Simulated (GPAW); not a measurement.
# Bands by layer and vacuum level of bilayer GeS2, part 3 of 4

Aim: the bands that angle-resolved photoemission would see on bilayer GeS2, and the vacuum level.

GPAW 26.7.0; DFT, PBEsol, PAW datasets of GPAW, plane waves, scalar-relativistic.

So far, gap on the k-mesh (eV): step 2 (the crystal that the slab is cut from) 1.04.

### Step 4. Layer-resolved bands, DOS and potential

This is the main run. States are solved along the surface zone's path and weighed by where they lie along the normal, since photoemission sees the top layers.

run.py

```python
import json
import numpy as np
from ase import Atoms
from ase.parallel import paropen
from gpaw import GPAW, PW, FermiDirac, Mixer, MixerDif, setup_paths

setup_paths.insert(0, '.')
atoms = Atoms(['S', 'Ge', 'S', 'S', 'Ge', 'S'],
              cell=[[3.48735, 0.0, 0.0], [0.0, 3.48735, 0.0], [0.0, 0.0, 23.500185]],
              scaled_positions=[[0.5, 0.0, 0.681463], [0.5, 0.5, 0.621077], [0.0, 0.5, 0.560609], [0.5, 0.0, 0.439391], [0.0, 0.0, 0.378923], [-0.0, 0.5, 0.318537]],
              pbc=(True, True, True))
params = dict(mode=PW(420),
              xc='PBEsol',
              kpts={'size': (8, 8, 1), 'gamma': True},
              occupations=FermiDirac(0.02),
              nbands=-9,
              maxiter=200,
              txt='gs.txt',
              mixer=Mixer(0.05, 8, 80))
atoms.calc = calc = GPAW(**params)
atoms.get_potential_energy()
ef = calc.get_fermi_level()
nk, ns = len(calc.get_ibz_k_points()), calc.get_number_of_spins()
out = dict(free=atoms.get_potential_energy(force_consistent=True), ef=ef, nel=calc.get_number_of_electrons(), cell=atoms.cell[:], frac=atoms.get_scaled_positions(wrap=False),
           eig=[[calc.get_eigenvalues(k, s) for k in range(nk)] for s in range(ns)], forces=atoms.get_forces(apply_constraint=False))
out['v'] = calc.get_electrostatic_potential().mean(axis=(0, 1))
out['site_potential'] = calc.get_atomic_electrostatic_potentials()
dos = calc.dos(shift_fermi_level=False)
e = ef + np.arange(-30, 12, 0.05)
out['e'], out['dos'] = e - ef, dos.raw_dos(e, width=0.12)
kpts = [[0.5, 0.5, 0.0], [0.475, 0.475, 0.0], [0.45, 0.45, 0.0], [0.425, 0.425, 0.0], ..., [0.5, 0.464286, 0.0]]  # list cut here
bands = calc.fixed_density(kpts=kpts, symmetry='off', txt='bands.txt', convergence={'bands': -2})
out['band_e'] = [[bands.get_eigenvalues(k, s) for k in range(len(kpts))] for s in range(ns)]
bands.write('bands.gpw', mode='all')
with paropen('out.json', 'w') as f:
    json.dump(out, f, default=lambda a: a.tolist())
```

Command:

```
gpaw-setup -f PBEsol S > setup.log
gpaw-setup -f PBEsol Ge > setup.log
OMP_NUM_THREADS=1 mpirun -n 4 gpaw python run.py > run.log
```

The program printed:

```text
__  _  _
 | _ |_)|_||  |
 |__||  | ||/\| - 26.7.0

units:  Angstrom and eV
cores:  4
OpenMP: True

Versions:

Paths:

Git-hashes:

OMP_NUM_THREADS: 1

Environment variables:
  GPAW_CPUPY:          False
  GPAW_DEBUG:          False
  GPAW_MPI_BACKEND:    cgpaw
  GPAW_MPI_OPTIONS:    None
  GPAW_NO_C_EXTENSION: False
  GPAW_NO_GPU_MPI:     False
  GPAW_TRACE:          False
  GPAW_USE_GPUS:       False

Input parameters:
  mode=PW(ecut=420.0),
  kpts=MonkhorstPack(size=(8, 8, 1), gamma=True),
  maxiter=200,
  mixer=Pulay(name='pulay', nmaxold=8, beta=0.05, weight=80, sigma=0.015, g_ss=None),
  nbands=-9,
  occupations=Occupations(name='fermi-dirac', width=0.02, fixmagmom=False),
  xc=XC(name='PBEsol')

Diagonalizing LCAO Hamiltonian
Converting LCAO to pw mode
   .--------.
  /|        |
 * |        |
 | |        |
 | |        |
 | |        |
 | |        |
 | |        |
 | |        |
 | |        |
 | |        |
 | |  S     |
 | |   Ge   |
 | |        |
 |S|        |
 | |        |
 | |        |
 | |        |
 | |  S     |
 | |        |
 Ge|        |
 |S|        |
 | |        |
 | |        |
 | |        |
 | |        |
 | |        |
 | |        |
 | |        |
 | .--------.
 |/        /
 *--------*

Atoms  # Å, Bohr magnetons
|   | symbol |        x |        y |         z |    initial magnetic moments |
|---|--------|----------|----------|-----------|-----------------------------|
| 0 |      S | 1.743675 | 0.000000 | 16.014507 | ( 0.0000,  0.0000,  0.0000) |
| 1 |     Ge | 1.743675 | 1.743675 | 14.595424 | ( 0.0000,  0.0000,  0.0000) |
| 2 |      S | 0.000000 | 1.743675 | 13.174415 | ( 0.0000,  0.0000,  0.0000) |
| 3 |      S | 1.743675 | 0.000000 | 10.325770 | ( 0.0000,  0.0000,  0.0000) |
| 4 |     Ge | 0.000000 | 0.000000 |  8.904761 | ( 0.0000,  0.0000,  0.0000) |
| 5 |      S | 0.000000 | 1.743675 |  7.485678 | ( 0.0000,  0.0000,  0.0000) |

Unit cell  # Å
| periodic |        x |        y |         z |   lengths |    angles |
|----------|----------|----------|-----------|-----------|-----------|
|      yes | 3.487350 | 0.000000 |  0.000000 |  3.487350 | 90.000000 |
|      yes | 0.000000 | 3.487350 |  0.000000 |  3.487350 | 90.000000 |
|      yes | 0.000000 | 0.000000 | 23.500185 | 23.500185 | 90.000000 |

Number of symmetries: 4
Symmetry operations  # r_c * U_cc + t_c -> r_c
|   | kind |            matrix            |
|---|------|------------------------------|
| 0 |  E   |  1, 0, 0,  0, 1, 0,  0, 0, 1 |
| 1 |  σ   |  1, 0, 0,  0,-1, 0,  0, 0, 1 |
| 2 |  σ   | -1, 0, 0,  0, 1, 0,  0, 0, 1 |
| 3 |  C2  | -1, 0, 0,  0,-1, 0,  0, 0, 1 |

BZ-sampling:
  Number of BZ points: 64
  Number of IBZ points: 25

  Monkhorst-Pack size: [8, 8, 1]
  Monkhorst-Pack shift: [0.0625, 0.0625, 0.0]

K-points  # in reciprocal-cell coordinates
|     |                                coordinates |     weight |
|-----|--------------------------------------------|------------|
|   0 | (  0.00000000,   0.00000000,   0.00000000) | 0.01562500 |
|   1 | (  0.00000000,   0.12500000,   0.00000000) | 0.03125000 |
|   2 | (  0.00000000,   0.25000000,   0.00000000) | 0.03125000 |
|   3 | (  0.00000000,   0.37500000,   0.00000000) | 0.03125000 |
|   4 | (  0.00000000,   0.50000000,   0.00000000) | 0.01562500 |
|   5 | (  0.12500000,   0.00000000,   0.00000000) | 0.03125000 |
|   6 | (  0.12500000,   0.12500000,   0.00000000) | 0.06250000 |
|   7 | (  0.12500000,   0.25000000,   0.00000000) | 0.06250000 |
|   8 | (  0.12500000,   0.37500000,   0.00000000) | 0.06250000 |
|   9 | (  0.12500000,   0.50000000,   0.00000000) | 0.03125000 |
| ... |                                            |            |
|  24 | (  0.50000000,   0.50000000,   0.00000000) | 0.01562500 |

Plane wave coefficients: 5656
Cutoff: 420.0 eV

Spin-components: 1 (collinear spins)
Bands:           25
Projectors:      30
Spin-degeneracy: 2
Datatype:        complex128

  Storage: CPU
  Wave functions: 55_390_000 bytes (13_847_500 per core)
  Projectors: 55_390_000 bytes (13_847_500 per core)

Parallelization:
  kpt:    4
  domain: 1
  band:   1

Density:
  Valence electrons: 32.0
  Components: 1
  Grid points: [ 18  18 112]
  Charge: 0.0  # |e|

Potential:
  Grid points: [ 18  18 112]

species:
  S:
    name:    Sulfur
    Z:       16.0
    valence: 6
    core:    10
    charge:  0.0  # [|e|]
    compensation charges:
      type: gauss
      rc: 0.24  # [Å]
      lmax: 2
    cutoffs:
      filter: 1.77  # [Å]
      core: 1.66  # [Å]
    projectors
    | kind |    occ | energy [eV] | rcut [Å] |
    |------|--------|-------------|----------|
    |   3s |  2.000 |     -17.192 |    0.974 |
    |   3p |  4.000 |      -6.978 |    0.979 |
    |    s |        |      10.020 |    0.974 |
    |    p |        |      20.234 |    0.979 |
    |    d |        |       0.000 |    0.900 |

    Using partial waves for S as LCAO basis

  Ge:
    name:    Germanium
    Z:       32.0
    valence: 4
    core:    28
    charge:  0.0  # [|e|]
    compensation charges:
      type: gauss
      rc: 0.32  # [Å]
      lmax: 2
    cutoffs:
      filter: 1.77  # [Å]
      core: 3.42  # [Å]
    projectors
    | kind |    occ | energy [eV] | rcut [Å] |
    |------|--------|-------------|----------|
    |   4s |  2.000 |     -11.738 |    1.005 |
    |   4p |  2.000 |      -3.898 |    1.005 |
    |    s |        |      15.473 |    1.005 |
    |    p |        |      23.314 |    1.005 |
    |    d |        |       0.000 |    1.005 |

    Using partial waves for Ge as LCAO basis

Reference energy: -157472.317195  # eV

eigensolver:
  PPCG
  Converge bands: occupied
  niter=2

density mixing:
  Pulay-Mixer
  Linear mixing parameters: 0.05
  Old densities: 8
  Fourier metric: weight=80, sigma=0.015

occupation numbers:
  Fermi-Dirac:
    width: 0.0200  # eV

poisson solver:
  ecut: 3360.0  # eV

xc functional:
  name: PBEsol with 2 nearest neighbor stencil

Initialization done in: 3.946 s

convergence criteria:
- Maximum [total energy] change in last 3 cyles: 0.0005 eV / valence electron
- Maximum integral of absolute [dens]ity change: 0.0001 electrons / valence electron
- Maximum integral of absolute [eigenst]ate change: 4e-08 eV^2 / valence electron
maximum number of iterations: 200

SCF iterations
|iter     |     time |      energy | eigst |  dens |
|---------|----------|-------------|-------|-------|
|iter:   1|       0s |  -29.837724 | -0.10 |       |
|iter:   2|       3s |  -29.701755 | -1.68 | -0.94 |
|iter:   3|       6s |  -29.074326 | -1.84 | -0.97 |
|iter:   4|       8s |  -29.032306 | -2.66 | -1.26 |
|iter:   5|      11s |  -28.993674 | -2.29 | -1.39 |
|iter:   6|      14s |  -29.004572 | -2.98 | -1.79 |
|iter:   7|      17s |  -28.983099 | -3.15 | -1.88 |
|iter:   8|      20s |  -28.983046 | -4.35 | -2.61 |
|iter:   9|      23s |  -28.982932c| -5.42 | -2.79 |
|iter:  10|      26s |  -28.982898c| -5.36 | -2.89 |
|iter:  11|      29s |  -28.982893c| -6.37 | -3.50 |
|iter:  12|      31s |  -28.982894c| -7.11 | -3.65 |
|iter:  13|      34s |  -28.982894c| -7.20 | -3.77 |
|iter:  14|      36s |  -28.982894c| -7.73c| -4.20c|

Converged in 14 steps
SCF loop duration: 38.434 s (2.745 s/step)
Energy contributions relative to reference atoms: (reference = -157472.317195)

Energy contributions:
  Kinetic:          40.906482
  Coulomb:         -39.232198
  Zero:              0.179956
  External:          0.000000
  Xc:              -30.837133
  Entropy:          -0.000000
  Spinorbit:         0.000000
  ----------------------------
  Free energy:     -28.982894
  Extrapolated:    -28.982894

dipole moment: (-33.722848, -33.722848, 0.001475)  # |e|*Ang

Fermi level: -0.470
Eigenvalues  # (at kpt = [0.000, 0.000, 0.000])
| band index |      eig [eV] | occ [0-2] |
|------------|---------------|-----------|
|          0 |       -15.826 |     2.000 |
|        ... |               |           |
|          8 |        -4.147 |     2.000 |
|          9 |        -4.098 |     2.000 |
|         10 |        -3.582 |     2.000 |
|         11 |        -2.752 |     2.000 |
|         12 |        -1.591 |     2.000 |
|         13 |        -1.465 |     2.000 |
|         14 |        -1.404 |     2.000 |
|         15 |        -1.317 |     2.000 |
|         16 |         0.178 |     0.000 |
|         17 |         0.688 |     0.000 |
|         18 |         0.811 |     0.000 |
|         19 |         0.933 |     0.000 |
|         20 |         4.124 |     0.000 |
|         21 |         4.207 |     0.000 |
|         22 |         4.543 |     0.000 |
|         23 |         4.699 |     0.000 |
|         24 |         4.894 |     0.000 |

Gap: 1.189 eV
Transition (v -> c):
  (s=0, k=4, n=15, [0.00, 0.50, 0.00]) -> (s=0, k=0, n=16, [0.00, 0.00, 0.00])
Direct/indirect transitions are different
Direct gap: 1.495 eV
Transition at: (s=0, k=0, n=15, [0.00, 0.00, 0.00])

Forces  # eV/Ang
|       x |       y |        z |
|---------|---------|----------|
| 0.00000 | 0.00000 | -0.01809 |  # S    0
| 0.00000 | 0.00000 | -0.00826 |  # Ge   1
| 0.00000 | 0.00000 |  0.00397 |  # S    2
| 0.00000 | 0.00000 | -0.00412 |  # S    3
| 0.00000 | 0.00000 |  0.00826 |  # Ge   4
| 0.00000 | 0.00000 |  0.01813 |  # S    5

Force computation time: 0.378  # s
```

Run time: 5.1 min. Hardware: 4 MPI ranks of Intel Xeon Platinum 8259CL at 2.50GHz (Skylake/Cascade Lake), shared host.

Numbers from this step:

```yaml
free_energy: -28.98 eV
fermi_energy: -0.4703 eV
gap_on_the_k_mesh: 1.189 eV
ionisation_potential_upper_face: 5.648 eV
upper_vacuum_level_less_the_lowest_empty_level_kohn_sham_affinity: 4.459 eV
ionisation_potential_lower_face: 5.648 eV
```

A(k,E), total over k along the path and E. Zero: valence-band maximum.

Ten even steps from '0' (0.05 eV⁻¹) to '9' (5.70 eV⁻¹), each cell a mean:
```
000245553000000023334444442000
234653112100000222211001346432
455211222310001200000000012554
321123223331013000000001221123
333321000245442111111133233333
221100000023443333333310001122
000000000001210000000000000000
000000000000000000011100000000
000000000112332233334431000000
000000123577676422110123200000
001123445421112322100001331000
334333442222221223332221123433
222343223322223422234444443222
444333432223433367655543334544
986542111257774323344453334589
234444334652123211111124224432
000111244200001222222224642100
111123431000000122223322242111
333332100000000000000000012333
000000000112221000000000000000
000000002322223310000000000000
000000132100000131000000000000
```
Columns: k along the path (Å⁻¹) from 0 to 3.08; rows upwards: E (eV) from -7.16 to 4.40.

A(k,E), top over k along the path and E. Zero: valence-band maximum.

Ten even steps from '0' (0.02 eV⁻¹) to '9' (1.88 eV⁻¹), each cell a mean:
```
001245553000000023334455442000
234653212100000222111001356532
454211232310001200000000012454
321123223341012000000002321123
333321000245442122211143233333
221100000024444444444420001122
000000000001211000000000000000
000000000000000000000000000000
000000000012321111111000000000
000000123466565210000001000000
000123344321113432100000111000
233323332122222233332221112332
222333223222123432345544443112
344333332223433479877764434443
986542111258775433455564345789
234444345652113211111125224432
000112244200001222222224742100
111123431000000011223332243111
333332100000000000000000012333
000000000112221000000000000000
000000002332223310000000000000
000000132100000131000000000000
```
Columns: k along the path (Å⁻¹) from 0 to 3.08; rows upwards: E (eV) from -7.16 to 4.40.

A(k,E), middle over k along the path and E. Zero: valence-band maximum.

Ten even steps from '_' (0.01 eV⁻¹) to '@' (1.99 eV⁻¹), each cell a mean:
```
______::--++====--____________..----------==--------..______
::--==**++::....::..__________----::::..______..::==++==----
==++++::....::::..::..______::--__________________..::++++++
==::....::::::::------..__..==________________..::......::==
--------::..______::--==--==..______________::::::----------
::::....____________..----::::................______....::::
______________________......________________________________
________________________..______......::::::..______________
__________________..::--======++**##%%@@@@@@##--____________
__________..::--==**%%%%%%%%##**++==--::::::==%%++..________
____..::--====++****--::....::::::::..______..::**##--..____
====++======++++--::::::::::......::--::::......::==****++==
--::::--====::::----::::::::----::....::--------======--::--
==++++==----==--::::::--==--::::----::............::--++++==
@@##**++==::......::==####**::......::::----::......::--**@@
----======------==++==....::++::..__________..::..::====----
______......::--==::________..--::::::::....::--==--::..____
........::--==--..____________..--::::::::::::::..::::......
========--::..______________________________________::--==++
__________________....::::::..______________________________
________________::--::::::::----..__________________________
____________..--::..__________..--::________________________
```
Columns: k along the path (Å⁻¹) from 0 to 3.08; rows upwards: E (eV) from -7.16 to 4.40.

Peaks of A(k,E) at the labelled points: for each region the eleven nearest the zero at most, each over 6 % of that point's highest, and the highest may be left out; weight and spread sum the levels within three half widths or 0.3 eV, so near peaks share levels. Peaks of the spectral function, the first 40 of 63 rows:

| point | weight on | E (eV) | A (1/eV) | weight near the peak | rms spread of levels (eV) |
| --- | --- | --- | --- | --- | --- |
| M | total | -5.3 | 3.282 | 2 | 0 |
| M | total | -3.28 | 6.842 | 6 | 0.162 |
| M | total | -1.84 | 3.417 | 2 | 0 |
| M | total | 1.86 | 3.403 | 2 | 0 |
| M | total | 2.8 | 3.668 | 4 | 0.298 |
| M | total | 3.38 | 3.578 | 4 | 0.298 |
| M | top | -5.3 | 0.911 | 0.553 | 0 |
| M | top | -3.28 | 2.268 | 1.913 | 0.153 |
| M | top | -1.84 | 0.935 | 0.541 | 0 |
| M | top | 1.86 | 1.079 | 0.636 | 0 |
| M | top | 2.8 | 1.088 | 1.225 | 0.298 |
| M | top | 3.38 | 1.135 | 1.225 | 0.298 |
| M | middle | -5.3 | 1.46 | 0.895 | 0 |
| M | middle | -3.32 | 2.333 | 2.174 | 0.176 |
| M | middle | -3.04 | 2.023 | 2.174 | 0.176 |
| M | middle | -1.84 | 1.548 | 0.918 | 0 |
| M | middle | 1.86 | 1.245 | 0.727 | 0 |
| M | middle | 2.8 | 1.494 | 1.551 | 0.298 |
| M | middle | 3.38 | 1.311 | 1.551 | 0.298 |
| Γ | total | -6.4 | 1.874 | 2 | 0.24 |
| Γ | total | -5.94 | 1.885 | 2 | 0.24 |
| Γ | total | -3.14 | 6.381 | 5 | 0.232 |
| Γ | total | -2.6 | 2.489 | 4 | 0.241 |
| Γ | total | -1.74 | 1.986 | 1 | 0 |
| Γ | total | -0.42 | 5.438 | 4 | 0.1 |
| Γ | total | 1.2 | 2.198 | 2 | 0.255 |
| Γ | total | 1.82 | 4.135 | 3 | 0.1 |
| Γ | top | -6.4 | 0.614 | 0.674 | 0.24 |
| Γ | top | -5.94 | 0.653 | 0.674 | 0.24 |
| Γ | top | -3.14 | 2.173 | 1.666 | 0.227 |
| Γ | top | -2.6 | 0.806 | 1.458 | 0.233 |
| Γ | top | -1.74 | 0.638 | 0.324 | 0 |
| Γ | top | -0.42 | 1.661 | 1.118 | 0.073 |
| Γ | top | 1.2 | 0.772 | 0.756 | 0.254 |
| Γ | top | 1.8 | 1.417 | 1.048 | 0.104 |
| Γ | middle | -6.4 | 0.646 | 0.652 | 0.239 |
| Γ | middle | -5.94 | 0.58 | 0.652 | 0.239 |
| Γ | middle | -3.14 | 2.034 | 1.667 | 0.242 |
| Γ | middle | -2.6 | 0.877 | 1.084 | 0.25 |
| Γ | middle | -1.74 | 0.709 | 0.352 | 0 |

The planar mean, electrostatic potential oscillates, so the rows of the table below give means over windows of 1 Å about each position, cut where the curve ends. Its maxima inside the range that stand out by 2 % of the span (Å: eV): 8.2: -3.37, 9.7: -3.34, 11.8: 4.96, 13.8: -3.34, 15.3: -3.37. Its minima: 7.4: -11.9, 8.9: -12.0, 10.3: -12.0, 13.2: -12.0, 14.6: -12.0, 16.1: -11.9.

From the valence-band maximum. Planar mean, electrostatic potential against z; means over each step:

| z (Å) | planar mean, electrostatic potential (eV) |
| --- | --- |
| 0 | 5.65 |
| 1 | 5.65 |
| 2 | 5.65 |
| 3 | 5.65 |
| 4 | 5.65 |
| 5 | 5.63 |
| 6 | 5.17 |
| 7 | -2.90 |
| 8 | -6.30 |
| 9 | -8.94 |
| 10 | -7.41 |
| 11 | 0.00609 |
| 12 | 4.15 |
| 13 | -6.91 |
| 14 | -6.06 |
| 15 | -7.23 |
| 16 | -7.96 |
| 17 | 3.30 |
| 18 | 5.55 |
| 19 | 5.64 |
| 20 | 5.65 |
| 21 | 5.65 |
| 22 | 5.65 |
| 23 | 5.65 |

The DOS has structure finer than the step of the table below, so its rows give means over 0.5 eV, whole bins alone (the curve runs from -16.1 to 4.64 eV). Peaks (eV: height): -12.46: 10.3, -3.66: 7.12, -3.06: 7.13, -2.66: 6.34, -1.96: 5.87, -1.66: 5.57, 4.14: 7.50.

The DOS by E, zero at the valence-band maximum; means over each step:

E (eV), DOS (states/eV/cell) and a bar:
```
    -15.5        0.0 
    -15.0        0.2 #
    -14.5        1.5 ######
    -14.0        2.0 #########
    -13.5        2.4 ##########
    -13.0        1.5 ######
    -12.5        7.0 ##############################
    -12.0        1.4 ######
    -11.5        0.0 
    -11.0        0.0 
    -10.5        0.0 
    -10.0        0.0 
     -9.5        0.1 #
     -9.0        0.7 ###
     -8.5        1.5 #######
     -8.0        2.4 ##########
     -7.5        0.6 ###
     -7.0        1.5 ######
     -6.5        0.8 ###
     -6.0        0.4 ##
     -5.5        0.6 ###
     -5.0        2.7 ############
     -4.5        3.3 ##############
     -4.0        3.5 ###############
     -3.5        5.0 #####################
     -3.0        5.6 ########################
     -2.5        3.7 ################
     -2.0        4.5 ###################
     -1.5        3.3 ##############
     -1.0        3.0 #############
     -0.5        3.7 ################
      0.0        1.1 #####
      0.5        0.0 
      1.0        0.1 
      1.5        1.3 ######
      2.0        3.2 ##############
      2.5        3.4 ###############
      3.0        1.6 #######
      3.5        2.2 ##########
      4.0        4.8 #####################
```

Electrostatic potential energy averaged over the atom's compensation charge by atom:

| atom | electrostatic potential energy averaged over the atom's compensation charge (eV) |
| --- | --- |
| S1 | -188 |
| Ge2 | -115 |
| S3 | -188 |
| S4 | -188 |
| Ge5 | -115 |
| S6 | -188 |

States with weight above 0.08 nearest the zero at M of the zone, within the window kept, -7.4 to 4.4 eV (levels that the program groups as degenerate share a row):

| E (eV) | weight, total | weight, top | weight, middle |
| --- | --- | --- | --- |
| -5.31 | 2.00 | 0.55 | 0.90 |
| -3.37 | 2.00 | 0.56 | 0.88 |
| -3.25 | 2.00 | 0.78 | 0.43 |
| -2.99 | 2.00 | 0.57 | 0.86 |
| -1.83 | 2.00 | 0.54 | 0.92 |
| 1.86 | 2.00 | 0.64 | 0.73 |
| 2.80 | 2.00 | 0.59 | 0.83 |
| 3.40 | 2.00 | 0.64 | 0.72 |

States with weight above 0.08 nearest the zero at Γ of the zone, within the window kept, -7.4 to 4.4 eV (levels that the program groups as degenerate share a row):

| E (eV) | weight, total | weight, top | weight, middle |
| --- | --- | --- | --- |
| -2.57 | 1.00 | 0.32 | 0.36 |
| -1.74 | 1.00 | 0.32 | 0.35 |
| -0.58 | 1.00 | 0.14 | 0.73 |
| -0.45 | 1.00 | 0.42 | 0.15 |
| -0.39 | 1.00 | 0.42 | 0.16 |
| -0.31 | 1.00 | 0.14 | 0.72 |
| 1.19 | 1.00 | 0.35 | 0.29 |
| 1.70 | 1.00 | 0.40 | 0.20 |
| 1.82 | 1.00 | 0.29 | 0.42 |
| 1.94 | 1.00 | 0.36 | 0.28 |

States with weight above 0.08 nearest the zero at X of the zone, within the window kept, -7.4 to 4.4 eV (levels that the program groups as degenerate share a row):

| E (eV) | weight, total | weight, top | weight, middle |
| --- | --- | --- | --- |
| -4.65 | 2.00 | 0.69 | 0.63 |
| -3.15 | 2.00 | 0.73 | 0.53 |
| -2.62 | 2.00 | 0.99 | 0.02 |
| -2.01 | 2.00 | 0.67 | 0.66 |
| -0.03 | 2.00 | 0.13 | 1.73 |
| 1.62 | 2.00 | 0.85 | 0.31 |
| 4.25 | 2.00 | 0.67 | 0.67 |

The largest force component on a free atom is 0.018 eV/Å, so the atoms are at rest for these settings too.

(Continued in part 4 of 4.)

[Logs are printed without paths, hosts, clocks, repeated set-up lines and the standing remarks that a program may print on its own settings, such as how far it seeks lower states.]

[Hosts, paths, dates, database ids (printed as entryN), source tags and the programs' standing remarks are cut or masked in the printed files.]

[Maps of the electrostatic potential energy from the unnamed code leave out the sawtooth potential of an applied field or a dipole correction, so their vacuum need not be flat; work functions include it.]
